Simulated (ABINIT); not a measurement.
# Quasiparticle gap of AlAs (F-43m) in ABINIT, part 2 of 3

Aim: the G0W0 gap of AlAs (F-43m) on PBE, step by step.

ABINIT 10.8.3; PBE and many-body steps on it, plane waves. Known limits of the many-body steps: not at the basis limit; no spin-orbit coupling; coarse k mesh.

So far. Step 2 (Ground state): The gap is indirect, with the least direct gap 0.61 eV higher.

### 3. Bands along the symmetry lines

Level of this step: DFT, PBE, plane waves, norm-conserving pseudopotentials (ABINIT).

Levels along a band path, at the cheap level, show where the edges lie and whether the meshes to come will hold them.

run.abi

```
acell 3*1.0 Angstrom
rprim 
  0.000000000000 2.830400000000 2.830400000000
  2.830400000000 0.000000000000 2.830400000000
  2.830400000000 2.830400000000 -0.000000000000
ntypat 2
znucl 13 33
natom 2
typat 1 2
xred 
  0.000000000000 0.000000000000 0.000000000000
  0.250000000000 0.250000000000 0.250000000000
pp_dirpath "pseudos"
pseudos "Al.upf, As.upf"
ecut 44
iscf -2
irdden 1
kptopt 0
nkpt 50
kpt 
  0.00000000 0.00000000 0.00000000
  -0.06250000 -0.06250000 0.00000000
  -0.12500000 -0.12500000 0.00000000
  -0.18750000 -0.18750000 0.00000000
  -0.25000000 -0.25000000 0.00000000
  -0.31250000 -0.31250000 0.00000000
  -0.37500000 -0.37500000 0.00000000
  -0.43750000 -0.43750000 0.00000000
  -0.50000000 -0.50000000 0.00000000
  -0.48437500 -0.48437500 0.03125000
  -0.46875000 -0.46875000 0.06250000
  -0.45312500 -0.45312500 0.09375000
  -0.43750000 -0.43750000 0.12500000
  -0.42187500 -0.42187500 0.15625000
  -0.40625000 -0.40625000 0.18750000
  -0.39062500 -0.39062500 0.21875000
  -0.37500000 -0.37500000 0.25000000
  -0.37500000 0.00000000 0.37500000
  -0.32812500 0.00000000 0.32812500
  -0.28125000 0.00000000 0.28125000
  -0.23437500 0.00000000 0.23437500
  -0.18750000 0.00000000 0.18750000
  -0.14062500 0.00000000 0.14062500
  -0.09375000 0.00000000 0.09375000
  -0.04687500 0.00000000 0.04687500
  0.00000000 0.00000000 0.00000000
  0.00000000 0.00000000 0.06250000
  0.00000000 0.00000000 0.12500000
  0.00000000 0.00000000 0.18750000
  0.00000000 0.00000000 0.25000000
  0.00000000 0.00000000 0.31250000
  0.00000000 0.00000000 0.37500000
  0.00000000 0.00000000 0.43750000
  -0.00000000 -0.00000000 0.50000000
  -0.06250000 -0.03125000 0.46875000
  -0.12500000 -0.06250000 0.43750000
  -0.18750000 -0.09375000 0.40625000
  -0.25000000 -0.12500000 0.37500000
  -0.31250000 -0.15625000 0.34375000
  -0.37500000 -0.18750000 0.31250000
  -0.43750000 -0.21875000 0.28125000
  -0.50000000 -0.25000000 0.25000000
  -0.50000000 -0.28125000 0.21875000
  -0.50000000 -0.31250000 0.18750000
  -0.50000000 -0.34375000 0.15625000
  -0.50000000 -0.37500000 0.12500000
  -0.50000000 -0.40625000 0.09375000
  -0.50000000 -0.43750000 0.06250000
  -0.50000000 -0.46875000 0.03125000
  -0.50000000 -0.50000000 0.00000000
istwfk *1
nband 23
nbdbuf 5
tolwfr 1e-07
nstep 50
prtwf 0
prtvol 0
indata_prefix "in"
outdata_prefix "out"
tmpdata_prefix "tmp"
```

On the command line:

```console
$ OMP_NUM_THREADS=1 mpirun -n 8 abinit run.abi > log
```

Numbers of over 12 decimals in the logs are rounded to 6 here.

Log:

```text
.Version 10.8.3 of ABINIT. v10.8.2 released Aug 2026.

 Symmetries : space group F-4 3 m (#216); Bravais cF (face-center cubic)
[... echo of the input left out ...]
== DATASET  1 ==================================================================
-   mpi_nproc: 8, omp_nthreads: 1 (-1 if OMP is not activated)

--- !DatasetInfo
iteration_state: {dtset: 1, }
dimensions: {natom: 2, nkpt: 50, mband: 23, nsppol: 1, nspinor: 1, nspden: 1, mpw: 4314, }
cutoff_energies: {ecut:  44.0, pawecutdg:  -1.0, }
electrons: {nelect:   2.60000000E+01, charge:   0.00000000E+00, occopt:   1.00000000E+00, tsmear:   1.00000000E-02, }

 Real(R)+Recip(G) space primitive vectors, cartesian coordinates (Bohr,Bohr^-1):
 R(1)=  0.0000000  5.3486808  5.3486808  G(1)= -0.0934810  0.0934810  0.0934810
 R(2)=  5.3486808  0.0000000  5.3486808  G(2)=  0.0934810 -0.0934810  0.0934810
 R(3)=  5.3486808  5.3486808  0.0000000  G(3)=  0.0934810  0.0934810 -0.0934810
 Unit cell volume ucvol=  3.0603426E+02 bohr^3
 Angles (23,13,12)=  6.00000000E+01  6.00000000E+01  6.00000000E+01 degrees

 getcut: wavevector=  0.0000  0.0000  0.0000  ngfft=  48  48  48
         ecut(hartree)=     44.000   => boxcut(ratio)=   2.12514

--- Pseudopotential description ------------------------------------------------
- Al Generated using ONCVPSP code by D. R. Hamann
- 13.00000   3.00000  171031                  znucl, zion, pspdat
12 -101130 2 -1 1876                          pspcod,pspxc,lmax,lloc,mmax
     nproj     2     2     2
  pspatm : epsatm=    4.08140545
         --- l  ekb(1:nproj) -->
             0    5.126667    0.728291
             1    7.287548    0.832437
             2   -2.770497   -0.637722
 pspatm: atomic psp has been read  and splines computed

- As Generated using ONCVPSP code by D. R. Hamann
- 33.00000  23.00000  171031                  znucl, zion, pspdat
12 -101130 2 -1 1358                          pspcod,pspxc,lmax,lloc,mmax
     nproj     2     2     2
  pspatm : epsatm=   24.77333152
         --- l  ekb(1:nproj) -->
[...]
pspatm: atomic psp has been read  and splines computed

--------------------------------------------------------------------------------

================================================================================
 prteigrs : about to open file out_EIG
 Non-SCF case, kpt    1 (  0.00000  0.00000  0.00000), residuals and eigenvalues=
  2.81E-08  2.56E-08  7.44E-08  4.12E-08  2.25E-08  8.08E-08  3.62E-08  3.22E-08
  5.32E-08  2.05E-08  2.27E-08  1.56E-08  6.12E-08  9.58E-08  9.69E-08  1.74E-08
  5.88E-08  4.93E-08  1.77E-08  4.31E-08  7.20E-08  1.68E-08  2.69E-08
 -6.6023E+00 -4.5201E+00 -4.5201E+00 -4.5201E+00 -1.1016E+00 -1.1016E+00
 -1.1016E+00 -1.1012E+00 -1.1012E+00 -2.7342E-01  1.6294E-01  1.6294E-01
  1.6294E-01  2.3806E-01  3.2071E-01  3.2071E-01  3.2071E-01  4.8937E-01
  4.9545E-01  4.9545E-01  5.8387E-01  5.8387E-01  5.8387E-01
[...]
5.0560E-01  5.2967E-01  6.0155E-01  6.0155E-01  6.2296E-01
[...]
Non-SCF case, kpt   49 ( -0.50000 -0.46875  0.03125), residuals and eigenvalues=
[...]
6.2461E-01  6.2488E-01  6.6060E-01  6.6210E-01  6.8169E-01
 Non-SCF case, kpt   50 ( -0.50000 -0.50000  0.00000), residuals and eigenvalues=
[...]
-1.1015E+00 -1.1012E+00 -1.1011E+00 -2.0124E-01 -3.6473E-02  8.3068E-02
  8.3068E-02  2.1570E-01  2.4749E-01  5.4237E-01  5.4237E-01  5.9532E-01
  6.2845E-01  6.2845E-01  6.4290E-01  6.5656E-01  6.7483E-01

--- !ResultsGS
iteration_state: {dtset: 1, }
comment   : Summary of ground state results
lattice_vectors:
- [  0.0000000,   5.3486808,   5.3486808, ]
- [  5.3486808,   0.0000000,   5.3486808, ]
- [  5.3486808,   5.3486808,  -0.0000000, ]
lattice_lengths: [   7.56418,    7.56418,    7.56418, ]
lattice_angles: [ 60.000,  60.000,  60.000, ] # degrees, (23, 13, 12)
lattice_volume:   3.0603426E+02
convergence: {deltae:  0.000E+00, res2:  0.000E+00, residm:  9.969E-08, diffor:  0.000E+00, }
etotal    :  -3.07602800E+02
entropy   :   0.00000000E+00
fermie    :   1.62937956E-01
cartesian_stress_tensor: null
pressure_GPa: null
xred      :
- [  0.0000E+00,   0.0000E+00,   0.0000E+00, Al]
- [  2.5000E-01,   2.5000E-01,   2.5000E-01, As]
cartesian_forces: null
force_length_stats: {min: null, max: null, mean: null, }

 Integrated electronic density in atomic spheres:
 ------------------------------------------------
 Atom  Sphere_radius  Integrated_density
[...]
================================================================================

 ----iterations are completed or convergence reached----

 Mean square residual over all n,k,spin=   48.931E-09; max=  99.692E-09
 reduced coordinates (array xred) for    2 atoms
       0.000000000000      0.000000000000      0.000000000000
       0.250000000000      0.250000000000      0.250000000000

 cartesian coordinates (angstrom) at end:
    1      0.000000     0.000000     0.000000
    2      1.415200     1.415200     1.415200
 length scales=  1.889726125908  1.889726125908  1.889726125908 bohr
              =  1.000000000000  1.000000000000  1.000000000000 angstroms
 prteigrs : about to open file out_EIG
 Eigenvalues (hartree) for nkpt=  50  k points:
 kpt#   1, nband= 23, wtk=  1.00000, kpt=  0.0000  0.0000  0.0000 (reduced coord)
[...]
kpt#   2, nband= 23, wtk=  1.00000, kpt= -0.0625 -0.0625  0.0000 (reduced coord)
[...]
kpt#   3, nband= 23, wtk=  1.00000, kpt= -0.1250 -0.1250  0.0000 (reduced coord)
[...]
kpt#  49, nband= 23, wtk=  1.00000, kpt= -0.5000 -0.4687  0.0313 (reduced coord)
[...]
0.54137    0.58280    0.62461    0.62488    0.66060    0.66210    0.68169
 kpt#  50, nband= 23, wtk=  1.00000, kpt= -0.5000 -0.5000  0.0000 (reduced coord)
  -6.60227   -4.52014   -4.52014   -4.52014   -1.10162   -1.10152   -1.10152   -1.10122
  -1.10114   -0.20124   -0.03647    0.08307    0.08307    0.21570    0.24749    0.54237
   0.54237    0.59532    0.62845    0.62845    0.64290    0.65656    0.67483

== END DATASET(S) ==============================================================
================================================================================

 -outvars: echo values of variables after computation  --------
            nband          23
             nkpt          50
          spgroup         216
 [... the other variables as echoed above ...]

 Calculation completed.
```

The job ended after 12 s (8 MPI ranks of Arm Neoverse V1, shared host; peak memory 0.58 GiB; 94 s of CPU time).

This step gave:

- gap: 1.436 eV
- k of the valence top: 0, 0, 0
- k of the conduction bottom: -0.5, -0.5, 0
- least direct gap: 2.044 eV

The gap is 1.436 eV, as in the run before at this level.

The electronic bands at the labelled points (eV, zero at the top of the highest filled band):

| point | band 10 | band 11 | band 12 | band 13 | band 14 | band 15 | band 16 | band 17 |
| --- | --- | --- | --- | --- | --- | --- | --- | --- |
| Γ | -11.87 | 0.00 | 0.00 | 0.00 | 2.04 | 4.29 | 4.29 | 4.29 |
| halfway | -11.10 | -3.21 | -1.34 | -1.34 | 2.59 | 3.78 | 6.84 | 6.84 |
| X | -9.91 | -5.43 | -2.17 | -2.17 | 1.44 | 2.30 | 10.32 | 10.32 |
| halfway | -9.90 | -5.35 | -2.71 | -2.08 | 1.80 | 3.03 | 9.53 | 9.58 |
| U | -9.94 | -5.17 | -3.41 | -1.80 | 2.24 | 4.98 | 8.18 | 8.33 |
| jump to K | -9.94 | -5.17 | -3.41 | -1.80 | 2.24 | 4.98 | 8.18 | 8.33 |
| halfway | -11.03 | -3.68 | -2.00 | -0.46 | 3.71 | 4.97 | 5.18 | 5.93 |
| Γ | -11.87 | 0.00 | 0.00 | 0.00 | 2.04 | 4.29 | 4.29 | 4.29 |
| halfway | -11.30 | -3.39 | -0.48 | -0.48 | 2.61 | 4.92 | 4.92 | 6.45 |
| L | -10.46 | -5.57 | -0.83 | -0.83 | 2.14 | 4.69 | 4.69 | 7.76 |
| halfway | -10.20 | -5.26 | -2.69 | -1.54 | 3.67 | 4.25 | 6.69 | 7.66 |
| W | -9.88 | -5.08 | -3.18 | -2.82 | 4.33 | 5.65 | 5.71 | 6.07 |
| halfway | -9.89 | -5.28 | -2.69 | -2.54 | 2.50 | 3.41 | 8.13 | 8.86 |
| X | -9.91 | -5.43 | -2.17 | -2.17 | 1.44 | 2.30 | 10.32 | 10.32 |

The electronic bands as a text plot (rows in eV, shown from -8.0 to 6.9 only):

```
    6.6 |    +++           +++              +         ++++ ++
    6.0 |    +              +++++++                  +   +++
    5.3 |  ++                 +++  ++      +        +    + +
    4.7 | +              ++     ++++++   +++++++++++   ++   +
    4.1 |++  +                     ++++++           ++++++++
    3.5 |  ++ ++++      +     +++++++                ++     ++
    2.9 | +  +++  +    +   +++       +   ++++       +         ++
    2.2 |+      ++ ++++  ++           +++    +++++++         ++ +
    1.6 |         +++++++                                      ++
    1.0 |
    0.4 |
   -0.2 |****                   *************
   -0.9 |    *              ****   ***       ********
   -1.5 |  ** ****         *     ****    **         ***
   -2.1 |    *    *********     *                    * **     ***
   -2.7 |              **     ** **        *          *  ******
   -3.3 |     **         *****              *          *****
   -4.0 |       **              *            **
   -4.6 |         *         ****
   -5.2 |          *********                   **   *************
   -5.8 |                                        ***
   -6.4 |
   -7.1 |
   -7.7 |
         Γ           X  U|K            Γ         L        W     X
```

### 4. Empty states on the mesh, 4×4×4 mesh, 177 bands

The sums over transitions need many empty states on a uniform mesh; this step solves for them.

run.abi

```
acell 3*1.0 Angstrom
rprim 
  0.000000000000 2.830400000000 2.830400000000
  2.830400000000 0.000000000000 2.830400000000
  2.830400000000 2.830400000000 -0.000000000000
ntypat 2
znucl 13 33
natom 2
typat 1 2
xred 
  0.000000000000 0.000000000000 0.000000000000
  0.250000000000 0.250000000000 0.250000000000
pp_dirpath "pseudos"
pseudos "Al.upf, As.upf"
ecut 44
ngkpt 4 4 4
nshiftk 1
shiftk 0 0 0
kptopt 1
chksymbreak 0
irdden 1
istwfk *1
nband 177
prtvol 0
optdriver 6
gwr_task "HDIAGO"
paral_kgb 0
occopt 1
indata_prefix "in"
outdata_prefix "out"
tmpdata_prefix "tmp"
```

Log:

```text
[banner, memory and clock lines left out]
.Version 10.8.3 of ABINIT. v10.8.2 released Aug 2026.

 Symmetries : space group F-4 3 m (#216); Bravais cF (face-center cubic)
[... echo of the input left out ...]
== DATASET  1 ==================================================================
-   mpi_nproc: 8, omp_nthreads: 1 (-1 if OMP is not activated)

--- !DatasetInfo
iteration_state: {dtset: 1, }
dimensions: {natom: 2, nkpt: 8, mband: 177, nsppol: 1, nspinor: 1, nspden: 1, mpw: 4314, }
cutoff_energies: {ecut:  44.0, pawecutdg:  -1.0, }
electrons: {nelect:   2.60000000E+01, charge:   0.00000000E+00, occopt:   1.00000000E+00, tsmear:   1.00000000E-02, }

.Using double precision arithmetic; gwpc =  8

- Reading GS density from: in_DEN

--- Pseudopotential description ------------------------------------------------
- Al Generated using ONCVPSP code by D. R. Hamann
- 13.00000   3.00000  171031                  znucl, zion, pspdat
12 -101130 2 -1 1876                          pspcod,pspxc,lmax,lloc,mmax
     nproj     2     2     2
  pspatm : epsatm=    4.08140545
         --- l  ekb(1:nproj) -->
             0    5.126667    0.728291
             1    7.287548    0.832437
             2   -2.770497   -0.637722
 pspatm: atomic psp has been read  and splines computed

- As Generated using ONCVPSP code by D. R. Hamann
- 33.00000  23.00000  171031                  znucl, zion, pspdat
12 -101130 2 -1 1358                          pspcod,pspxc,lmax,lloc,mmax
     nproj     2     2     2
  pspatm : epsatm=   24.77333152
         --- l  ekb(1:nproj) -->
             0    4.034276   -2.353825
             1   -6.723548   -2.113112
             2  -10.105298   -4.355719
 pspatm: atomic psp has been read  and splines computed

   7.50223161E+02                                ecore*ucvol(ha*bohr**3)

 Total charge density [el/Bohr^3]
)     Maximum=    7.1008E+00  at reduced coord.    0.2083    0.2708    0.3125
)     Minimum=    1.5770E-03  at reduced coord.    0.0000    0.0000    0.0000
   Integrated=    2.6000E+01

 === KS gaps after direct diagonalization ===
 Indirect band gap semiconductor
 Fundamental gap:     1.436 (eV)
   VBM:     4.434 (eV) at k: [ 0.0000E+00,  0.0000E+00,  0.0000E+00]
   CBM:     5.870 (eV) at k: [ 5.0000E-01,  5.0000E-01,  0.0000E+00]
 Direct gap:         2.044 (eV) at k: [ 0.0000E+00,  0.0000E+00,  0.0000E+00]

== END DATASET(S) ==============================================================

 -outvars: echo values of variables after computation  --------
           etotal      0.0000000000E+00
            nband         177
             nkpt           8
          spgroup         216
 [... the other variables as echoed above ...]

 Calculation completed.
```

The job ended after 59 s (8 MPI ranks; peak memory 8.3 GiB; 7.9 min of CPU time).

Numbers from this step:

```
gap                                                           : 1.436 eV
k of the valence top                                          : 0, 0, 0
k of the conduction bottom                                    : 0.5, 0.5, 0
least direct gap                                              : 2.044 eV
k points computed                                             : 8
lowest point of the top converged band, above the valence top : 118.2026 eV
```

On this mesh the gap is 1.436 eV.

### 5. Screening, 4×4×4 mesh, 169 bands, screening to 179.6 eV

The RPA dielectric matrix is built and inverted for each q.

This step: RPA screening on PBE, plane waves, norm-conserving pseudopotentials.

run.abi, as its differences from that of step 4:

```diff
@@ -20,10 +20,11 @@
 chksymbreak 0
-irdden 1
 istwfk *1
-nband 177
-prtvol 0
-optdriver 6
-gwr_task "HDIAGO"
-paral_kgb 0
 occopt 1
+irdwfk 1
+optdriver 3
+nband 169
+ecuteps 6.6
+inclvkb 2
+awtr 1
+symchi 1
 indata_prefix "in"
```

Log:

```text
.Version 10.8.3 of ABINIT. v10.8.2 released Aug 2026.

 Symmetries : space group F-4 3 m (#216); Bravais cF (face-center cubic)
[... echo of the input left out ...]
== DATASET  1 ==================================================================
-   mpi_nproc: 8, omp_nthreads: 1 (-1 if OMP is not activated)

--- !DatasetInfo
iteration_state: {dtset: 1, }
dimensions: {natom: 2, nkpt: 8, mband: 169, nsppol: 1, nspinor: 1, nspden: 1, mpw: 4314, }
cutoff_energies: {ecut:  44.0, pawecutdg:  -1.0, }
electrons: {nelect:   2.60000000E+01, charge:   0.00000000E+00, occopt:   1.00000000E+00, tsmear:   1.00000000E-02, }

 SCREENING: Calculation of the susceptibility and dielectric matrices

 Based on a program developped by R.W. Godby, V. Olevano, G. Onida, and L. Reining.
 Incorporated in ABINIT by V. Olevano, G.-M. Rignanese, and M. Torrent.
.Using double precision arithmetic ; gwpc =  8

[... cell and pseudopotentials left out ...]
--------------------------------------------------------------------------------

 ==== K-mesh for the wavefunctions ====
 Number of points in the irreducible wedge :     8
[... list of points left out ...]
 Together with 24 symmetry operations and time-reversal symmetry
 yields    64 points in the full Brillouin Zone.

 ==== Q-mesh for the screening function ====
 Number of points in the irreducible wedge :     8
[... list of points left out ...]
 Together with 24 symmetry operations and time-reversal symmetry
 yields    64 points in the full Brillouin Zone.

 setmesh: FFT mesh size selected  =    32x   32x   32
          total number of points  =        32768

 vcoul_init : cutoff-mode = AUXILIARY_FUNCTION
 q-points for optical limit:   1
     1)      0.000010    0.000020    0.000030

- screening: taking advantage of time-reversal symmetry
- Maximum band index for partially occupied states nbvw = 13
- Remaining bands to be divided among processors   nbcw = 156
- Number of bands treated by each node ~19

 Number of electrons calculated from density =   26.0000; Expected =   26.0000
 average of density, n =  0.084958
 r_s =    1.4111
 omega_plasma =   28.1162 [eV]

 calculating chi0 at frequencies [eV] :
  1    0.000000E+00    0.000000E+00
  2    0.000000E+00    2.811624E+01

--------------------------------------------------------------------------------
  q-point number  1        q = ( 0.000000, 0.000000, 0.000000) [r.l.u.]
--------------------------------------------------------------------------------
[... chi0 elements left out ...]
 For q-point:  0.000010 0.000020 0.000030
  dielectric constant =  14.2218
  dielectric constant without local fields =  15.9593

  Average fulfillment of the sum rule on Im[epsilon] for q-point    1 :     52.13  [%]
[... wings left out ...]
  q-point number  2        q = ( 0.250000, 0.000000, 0.000000) [r.l.u.]
--------------------------------------------------------------------------------
[... chi0 elements left out ...]
  Average fulfillment of the sum rule on Im[epsilon] for q-point    2 :     57.73  [%]

 [... 6 further q-points ...]
```

Elapsed: 32 s, on 8 MPI ranks; peak memory 1.9 GiB.

This step gave:

```yaml
eps_infinity_with_local_fields_on_this_mesh_along_the_program_s_q_direction: 14.22
the_same_without_local_fields: 15.96
plasma_frequency: 28.12 eV
plane_waves_in_the_screening_matrix: 259
```

Local fields lower ε∞ by 11 %. On a Γ-centred mesh this coarse the value itself is usually too large, while a short band sum pulls it down.

(Part 2 of 3 ends here.)

[Paths, hosts, dates, memory and timing lines, banners, echoed tables and standing remarks are left out of the program output.]

[Logs are printed without paths, hosts, clocks, repeated set-up lines and the standing remarks that a program may print on its own settings, such as how far it seeks lower states.]

[Runs of the session that timed out or met a known fault of the program may be left out.]

[Hosts, paths, dates, database ids (printed as entryN), source tags and the programs' standing remarks are cut or masked in the printed files.]

[G0W0 gaps are taken among the corrected bands and points alone; a level outside them can change the order at an edge.]

[Where the unnamed code stands beside ABINIT at settings called matched, ABINIT's density can come from a denser mesh and the files from another edition; pairs whose starting gaps differed by over 0.03 eV were left out, so agreement reads better than it is.]
